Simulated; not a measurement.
# Bands by layer and vacuum level of the (100) face of LiPb (slab Li4Pb3), part 2 of 3

How far below the vacuum do the levels of the (100) face of LiPb (slab Li4Pb3) lie, and where along the normal do they sit?

DFT, PBEsol, plane-wave PAW, default files, scalar-relativistic (the session's first sound run).

So far, work function, upper face (eV): step 2 (relaxing the atoms) 2.9.

### 3. Layer-resolved bands, DOS and potential (continued)

A(k,E), total over k along the path and E. Zero: Fermi level.

Ten even steps from '_' (0.01 eV⁻¹) to '@' (5.83 eV⁻¹), each cell a mean:
```
@@%%==::__..::__--++++******++::::..::==--::--++%%**--++@@@@
==..__....__..::--++%%##==++==::__::::..--==--==::::____..==
..::____....__::**##++......--::::..__..::::::::--..__..::..
____::____..----++**--::::::++==____..::________::..::::____
______::__..==##**..________..::..::..____________::..______
::..__..--====**++::__________----..____________..++--....::
__::::::++****--__..::::::::::::--______....::::....----::__
::--****==##**..________________--::::::::..________==--::::
==--::++%%==..::..______________--++::____________::::======
::==****++::____..::::......::::::--::______..::::..::----::
++++++::__..::________......______..====::::::....::..--++++
++--..________::::______________..::==--::::::--::::------++
________________..::::::::::::::..____----::--------::______
________________________..____________..--==----::__________
____________________________________________________________
____________________________________________________________
____________________________________________________________
____________________________________________________________
::::..________________________________________________..::::
--::::..____________________________________________::::::--
::::::::::______________________________________::::::--::::
__..::::::::__________________________..::::::::..::::::..__
```
Columns: k along the path (Å⁻¹) from 0 to 3.03; rows upwards: E (eV) from -7.7 to 2.65.

A(k,E), top over k along the path and E. Zero: Fermi level.

Values in eV⁻¹, 12 rows by 16 columns, each cell a mean:
```
1.08 0.48 0.22 0.42 0.55 1.19 0.97 0.89 0.45 0.47 0.78 0.89 1.03 0.93 0.53 1.12
0.28 0.19 0.26 0.28 1.06 1.03 0.43 0.74 0.57 0.22 0.34 0.35 0.39 0.35 0.29 0.28
0.07 0.23 0.21 0.80 1.08 0.16 0.20 0.22 0.48 0.35 0.09 0.03 0.05 0.50 0.22 0.07
0.20 0.31 0.86 1.12 0.30 0.36 0.36 0.36 0.57 0.13 0.19 0.32 0.35 0.36 0.48 0.22
0.53 0.80 1.11 0.50 0.29 0.07 0.05 0.06 0.31 0.68 0.21 0.08 0.06 0.19 0.59 0.53
0.97 0.92 0.32 0.18 0.15 0.36 0.37 0.37 0.26 0.47 0.33 0.22 0.23 0.28 0.52 0.95
0.34 0.08 0.03 0.07 0.20 0.17 0.11 0.14 0.20 0.29 0.58 0.37 0.53 0.59 0.40 0.34
0.03 0.02 0.01 0.01 0.02 0.06 0.13 0.09 0.03 0.02 0.24 0.55 0.36 0.13 0.03 0.03
0.02 0.01 0.01 0.01 0.01 0.01 0.01 0.01 0.01 0.01 0.02 0.03 0.02 0.02 0.02 0.02
0.14 0.03 0.01 0.00 0.00 0.00 0.00 0.00 0.00 0.00 0.01 0.01 0.01 0.01 0.03 0.14
0.55 0.31 0.04 0.01 0.00 0.00 0.00 0.00 0.00 0.00 0.01 0.01 0.02 0.10 0.33 0.55
0.25 0.50 0.35 0.05 0.00 0.00 0.00 0.00 0.00 0.00 0.12 0.23 0.26 0.45 0.50 0.25
```
Columns: k along the path (Å⁻¹) from 0 to 3.03; rows upwards: E (eV) from -7.7 to 2.65.

A(k,E), middle over k along the path and E. Zero: Fermi level.

Values in eV⁻¹, 12 rows by 16 columns, each cell a mean:
```
0.90 0.24 0.10 0.05 0.45 0.75 0.83 0.76 0.27 0.11 0.14 0.12 0.31 0.51 0.25 0.94
0.08 0.05 0.15 0.26 0.72 0.62 0.11 0.34 0.23 0.04 0.21 0.26 0.30 0.32 0.13 0.08
0.09 0.07 0.15 0.89 0.81 0.10 0.03 0.11 0.39 0.22 0.05 0.02 0.02 0.29 0.18 0.09
0.30 0.49 0.93 0.70 0.31 0.23 0.23 0.23 0.47 0.15 0.04 0.05 0.06 0.20 0.51 0.33
0.97 0.87 0.74 0.37 0.05 0.02 0.02 0.02 0.16 0.40 0.05 0.03 0.04 0.24 0.60 0.94
0.34 0.73 0.44 0.21 0.04 0.05 0.05 0.05 0.05 0.43 0.46 0.27 0.31 0.51 0.48 0.35
0.52 0.10 0.03 0.08 0.24 0.20 0.11 0.16 0.24 0.34 0.52 0.54 0.52 0.35 0.39 0.52
0.03 0.02 0.01 0.01 0.02 0.07 0.16 0.11 0.03 0.02 0.27 0.42 0.39 0.18 0.03 0.03
0.02 0.01 0.01 0.01 0.01 0.01 0.01 0.01 0.01 0.01 0.02 0.03 0.02 0.02 0.02 0.02
0.20 0.03 0.01 0.00 0.00 0.00 0.00 0.00 0.00 0.00 0.01 0.01 0.01 0.01 0.04 0.21
0.32 0.42 0.05 0.01 0.00 0.00 0.00 0.00 0.00 0.00 0.01 0.02 0.02 0.15 0.43 0.31
0.48 0.35 0.40 0.08 0.00 0.00 0.00 0.00 0.00 0.00 0.20 0.40 0.44 0.33 0.36 0.48
```
Columns: k along the path (Å⁻¹) from 0 to 3.03; rows upwards: E (eV) from -7.7 to 2.65.

Peaks of A(k,E) at the labelled points: for each region the eleven nearest the zero at most, each over 6 % of that point's highest, and the highest may be left out; weight and spread sum the levels within three half widths or 0.3 eV, so near peaks share levels. Peaks of the spectral function, the first 40 of 67 rows:

```csv
point,weight on,E (eV),A (1/eV),weight near the peak,rms spread of levels (eV)
M,total,-7.14,3.318,1,0
M,total,-6.62,3.359,1,0
M,total,-5.98,3.3,1,0
M,total,-2.62,6.624,2,0
M,total,-2.1,6.682,2,0
M,total,-1.16,6.476,2,0
M,total,0.06,3.273,1,0
M,total,1.86,3.684,1,0
M,total,2.32,7.307,3,0.082
M,top,-7.14,0.616,0.177,0
M,top,-6.62,1.357,0.416,0
M,top,-5.98,0.867,0.259,0
M,top,-2.62,1.418,0.414,0
M,top,-2.1,2.659,0.814,0
M,top,-1.16,1.551,0.476,0
M,top,0.06,0.587,0.176,0
M,top,1.86,1.188,0.329,0
M,top,2.32,2.304,0.834,0.067
M,middle,-7.14,1.556,0.486,0
M,middle,-5.98,1.377,0.428,0
M,middle,-2.62,2.317,0.723,0
M,middle,-2.12,0.219,0.031,0
M,middle,-1.16,3.085,0.967,0
M,middle,0.06,0.899,0.274,0
M,middle,1.88,0.271,0.044,0
M,middle,2.46,2.288,1.204,0.155
Γ,total,-3.44,3.212,1,0
Γ,total,-2.1,3.201,1,0
Γ,total,-0.44,3.241,1,0
Γ,total,0.98,3.293,1,0
Γ,total,1.9,3.61,1,0
Γ,total,2.38,6.917,2,0
Γ,top,-3.44,0.629,0.194,0
Γ,top,-2.1,1.167,0.366,0
Γ,top,-0.44,1.112,0.343,0
Γ,top,0.98,1.347,0.414,0
Γ,top,1.9,1.23,0.353,0
Γ,top,2.38,1.473,0.411,0
Γ,middle,-3.44,0.798,0.25,0
Γ,middle,-0.44,0.734,0.228,0
```

The DOS has structure finer than the step of the table below, so its rows give means over 1 eV, whole bins alone (the curve runs from -18.7 to 2.38 eV). Peaks (eV: height): total -16.6: 82.5; Pb 6p -2.6: 2.61, -2.2: 3.30, -0.8: 2.76, -0.3: 2.49; Pb 6s -8.2: 2.09, -0.4: 0.294; Li 2s -9.4: 0.438, 1.2: 0.618.

* holds the states left over by the projection beside any projected weight of its own. DOS against E, zero at the Fermi level; means over each step; values in states/eV/cell:

```csv
E (eV),total,Pb 6p,Pb 6s,Li 2s,Li 2p*,Pb 5d
-18,0,0,0,0,0,0
-17,21.6,0.0198,0.00713,0.0186,0,21.6
-16,8.35,0.00861,0.00259,0.00350,0,8.34
-15,0,0,0,0,0,0
-14,0,0,0,0,0,0
-13,0,0,0,0,0,0
-12,0,0,0,0,0,0
-11,0.00421,7.2e-5,0.00223,0.00191,3.6e-6,0
-10,0.781,0.0419,0.469,0.268,0.00166,6.9e-4
-9,2.13,0.203,1.62,0.289,0.00974,0.00573
-8,2.04,0.248,1.71,0.0687,0.00927,0.00509
-7,0.896,0.0954,0.791,0.00558,0.00277,0.00135
-6,0.150,0.00985,0.140,1.5e-4,2.3e-4,0
-5,0,0,0,0,0,0
-4,0.236,0.191,0.00143,0.0403,0.00309,2.2e-4
-3,2.29,1.93,0.0538,0.260,0.0381,0.00403
-2,3.27,2.79,0.156,0.232,0.0843,0.00658
-1,2.80,2.29,0.199,0.209,0.0999,0.00644
0,2.48,1.77,0.232,0.303,0.165,0.00550
1,2.58,1.64,0.211,0.448,0.274,0.00486
```

Simulated valence spectra by photon energy, shown to 13 eV, since a deeper line would dwarf them at some energies; the 100 % can be that line's tail at the edge; this run's widths, added to any smearing of the DOS itself: Gaussian 0.2 eV, Lorentzian 0.05 eV plus 0.05 an eV of depth. Intensity against binding energy, zero at the Fermi level; values in % of the maximum within 13 eV:

| binding energy (eV) | 21.2 eV | 100 eV | 1486.7 eV | 5414.7 eV |
| --- | --- | --- | --- | --- |
| -1.0 | 1.07 | 4.85 | 5.26 | 3.59 |
| -0.5 | 2.05 | 5.60 | 6.31 | 4.64 |
| 0.0 | 37.4 | 24.0 | 34.8 | 36.2 |
| 0.5 | 80.5 | 45.3 | 71.5 | 77.2 |
| 1.0 | 78.4 | 44.0 | 69.7 | 75.0 |
| 1.5 | 85.6 | 47.5 | 73.0 | 78.1 |
| 2.0 | 97.8 | 52.2 | 83.2 | 89.5 |
| 2.5 | 80.0 | 43.2 | 67.6 | 71.8 |
| 3.0 | 66.8 | 39.0 | 56.9 | 59.5 |
| 3.5 | 32.3 | 23.3 | 31.5 | 31.0 |
| 4.0 | 7.89 | 12.3 | 14.7 | 12.0 |
| 4.5 | 2.43 | 10.5 | 11.8 | 8.43 |
| 5.0 | 1.70 | 11.1 | 12.5 | 8.84 |
| 5.5 | 1.75 | 12.3 | 14.5 | 10.7 |
| 6.0 | 3.23 | 15.1 | 21.1 | 17.9 |
| 6.5 | 6.37 | 19.7 | 32.4 | 30.5 |
| 7.0 | 11.8 | 27.0 | 50.3 | 50.8 |
| 7.5 | 19.3 | 36.8 | 74.4 | 78.2 |
| 8.0 | 23.9 | 43.7 | 87.1 | 91.8 |
| 8.5 | 26.7 | 49.6 | 95.3 | 100.0 |
| 9.0 | 24.4 | 50.4 | 88.5 | 90.3 |
| 9.5 | 17.2 | 45.6 | 67.5 | 63.6 |
| 10.0 | 10.2 | 41.8 | 52.7 | 43.9 |
| 10.5 | 4.20 | 40.3 | 44.7 | 31.4 |
| 11.0 | 1.71 | 44.2 | 46.1 | 29.2 |
| 11.5 | - | 52.2 | 53.2 | 32.4 |
| 12.0 | - | 63.5 | 64.1 | 38.3 |
| 12.5 | - | 79.6 | 79.8 | 47.2 |

Maxima picked by a test of local sharpness, so broad peaks and shoulders can be missing; peaks within 0.45 eV of a curve's cut are left out. Valence peaks, by row:

```csv
photon energy (eV),binding energy (eV),height (% of the maximum within 13 eV),main shell,its share (%)
21.2,8.6,26.74,Pb 6s,61.85
21.2,2.1,100,Pb 6p,94.3
21.2,0.85,88.51,Pb 6p,92.21
21.2,0.4,83.98,Pb 6p,90.51
100,16.6,6171,Pb 5d,99.99
100,8.85,51.04,Pb 5d,46.69
100,2.1,52.61,Pb 6p,70.83
100,0.85,48.88,Pb 6p,66.68
100,0.35,48.25,Pb 6p,63.19
1487,16.6,6154,Pb 5d,99.98
1487,8.6,95.53,Pb 6s,70.66
1487,2.1,84.85,Pb 6p,81.66
1487,0.85,78.05,Pb 6p,76.55
1487,0.4,73.85,Pb 6p,75.11
5415,16.6,3585,Pb 5d,99.97
5415,8.55,100,Pb 6s,80.89
5415,2.1,91.41,Pb 6p,85.46
5415,0.8,84.34,Pb 6p,79.8
5415,0.4,79.79,Pb 6p,78.25
```

The planar mean, electrostatic potential oscillates, so the rows of the table below give means over windows of 1.18 Å about each position, cut where the curve ends. Its maxima inside the range that stand out by 2 % of the span (Å: eV): 9.5: -0.861, 10.6: -0.730, 13.0: -0.730, 14.2: -0.861. Its minima: 8.3: -9.31, 10.0: -2.03, 11.8: -9.22, 13.6: -2.03, 15.4: -9.31.

From the Fermi level. Table of planar mean, electrostatic potential by z; means over each step:

```
z (Å)  planar mean, electrostatic potential (eV)
 0.59                                       2.84
 1.77                                       2.84
 2.95                                       2.83
 4.13                                       2.77
 5.31                                       2.26
 6.49                                     -0.872
 7.67                                      -5.85
 8.85                                      -6.15
10.03                                      -1.45
11.21                                      -5.57
12.39                                      -5.75
13.57                                      -1.44
14.75                                      -5.97
15.93                                      -6.00
17.11                                     -0.953
18.29                                       2.23
19.47                                       2.77
20.65                                       2.83
21.83                                       2.84
23.01                                       2.84
```

Sums over each group's atoms; left-over states aren't shared out by site. Site centres, by row:

```csv
group,element,shell,occupied states,centre of occupied part (eV),centre up to the window's top (eV)
layer 1,Li,2s,0.3992,-3.928,-0.4589
layer 2,Pb,6s,1.742,-7.693,-6.94
layer 2,Pb,6p,3.081,-2.16,-1.179
layer 2,Pb,5d,9.989,-16.55,-16.54
layer 3,Li,2s,0.369,-6.446,-4.824
middle,Pb,6s,1.778,-7.516,-7.032
middle,Pb,6p,2.738,-2.427,-1.254
middle,Pb,5d,9.989,-16.64,-16.63
other layers,Li,2s,0.7683,-5.138,-1.764
other layers,Pb,6s,1.742,-7.693,-6.94
other layers,Pb,6p,3.081,-2.16,-1.179
other layers,Pb,5d,9.989,-16.55,-16.54
```

Window up to 2.4 eV. Shell moments, by row:

| element | shell | occupied states an atom | centre of occupied part (eV) | rms width of occupied part (eV) | centre up to the window's top (eV) | rms width up to the window's top (eV) |
| --- | --- | --- | --- | --- | --- | --- |
| Li | 2s | 0.3841 | -5.138 | 4.015 | -1.764 | 4.436 |
| Pb | 6s | 1.754 | -7.633 | 2.315 | -6.97 | 3.204 |
| Pb | 6p | 2.967 | -2.242 | 2.065 | -1.203 | 2.382 |
| Pb | 5d | 9.989 | -16.58 | 0.4492 | -16.57 | 0.5716 |
| Li | 2p* | 0.08427 | -1.796 | 2.046 | 0.7037 | 1.927 |

The spectra weight each projected shell by its atomic cross section (Dirac–Hartree–Slater) and angular factor, for linear light with the analyser at 54.7° from the polarisation. Broadening, on top of any smearing of the DOS itself: a Gaussian of 0.2 eV and a Lorentzian of 0.05 eV plus 0.05 times the binding energy (full widths), Fermi edge at 77 K. Each atom is damped by exp[−depth/(λ cos θ)], θ = 45° from the normal, λ from the universal curve. Curves are cut 10 eV under the photon energy, above any shell that the free atom's threshold puts out of reach, or at the lower edge of the window: 11.2 eV at 21.2 eV, 18.8 eV at 100 eV, 18.8 eV at 1486.7 eV and 18.8 eV at 5414.7 eV. A star in tables and legends marks shells that hold the states left over by the projection (0.7 % of the filled ones), a stand-in for orbitals that the files don't project on. Dipole terms alone, which is rough above 3 keV; no background, satellites or final-state effects.

How the area divides among the shells (%):

| shell | 21.2 eV | 100 eV | 1486.7 eV | 5414.7 eV |
| --- | --- | --- | --- | --- |
| Li 2s | 6.7 | 0.3 | 0.0 | 0.0 |
| Pb 6s | 14.5 | 0.7 | 2.2 | 4.4 |
| Pb 6p | 78.5 | 1.2 | 2.2 | 4.0 |
| Pb 5d | 0.0 | 97.7 | 95.6 | 91.5 |

Regions along c: top from 14.5 to 21.1 Å, middle from 10.5 to 13.1 Å.

States with weight above 0.08 nearest the zero at M of the zone, within the window kept, -8.0 to 2.7 eV (levels that the program groups as degenerate share a row):

```
E (eV)  weight, total  weight, top  weight, middle
 -6.61           1.00         0.42            0.01
 -5.98           1.00         0.26            0.43
 -2.62           2.00         0.41            0.72
 -2.10           2.00         0.81            0.03
 -1.17           2.00         0.48            0.97
  0.05           1.00         0.18            0.27
  1.87           1.00         0.33            0.04
  2.27           1.00         0.27            0.29
  2.33           1.00         0.41            0.00
  2.47           1.00         0.15            0.61
```

States with weight above 0.08 nearest the zero at Γ of the zone, within the window kept, -8.0 to 2.7 eV (levels that the program groups as degenerate share a row):

| E (eV) | weight, total | weight, top | weight, middle |
| --- | --- | --- | --- |
| -3.44 | 1.00 | 0.19 | 0.25 |
| -2.09 | 1.00 | 0.37 | 0.04 |
| -0.44 | 1.00 | 0.34 | 0.23 |
| 0.99 | 1.00 | 0.41 | 0.02 |
| 1.90 | 1.00 | 0.35 | 0.16 |
| 2.39 | 2.00 | 0.41 | 0.70 |

States with weight above 0.08 nearest the zero at X of the zone, within the window kept, -8.0 to 2.7 eV (levels that the program groups as degenerate share a row):

```csv
E (eV),"weight, total","weight, top","weight, middle"
-7.60,1.00,0.25,0.45
-3.86,1.00,0.21,0.39
-3.50,1.00,0.42,0.01
-2.98,1.00,0.22,0.51
-2.21,1.00,0.19,0.24
-0.63,1.00,0.34,0.05
1.63,1.00,0.31,0.27
2.11,1.00,0.39,0.06
2.29,1.00,0.47,0.01
```

The largest force component on a free atom is 0.033 eV/Å, a little over the usual target of 0.03 eV/Å. The work function differs by 0.06 eV from that of the relaxation's coarser mesh, a measure of the mesh error. At the Fermi level the DOS is 2.54 states/eV a cell, and on the broadened curves Pb 6p holds 72 % of the total there.

Measured cost: 19 s on 2 threads of Arm Neoverse V1, shared host (SCF, states at listed k-points, fields at the nuclei and DOS, PBEsol, Li4Pb3, 7 atoms, k-mesh 10×10×1, cutoff 420 eV).

(Part 2 of 3 ends here.)

[Logs are printed without paths, hosts, clocks, repeated set-up lines and the standing remarks that a program may print on its own settings, such as how far it seeks lower states.]

[Hosts, paths, dates, database ids (printed as entryN), source tags and the programs' standing remarks are cut or masked in the printed files.]

[Maps of the electrostatic potential energy from the program leave out the sawtooth potential of an applied field or a dipole correction, so their vacuum need not be flat; work functions include it.]
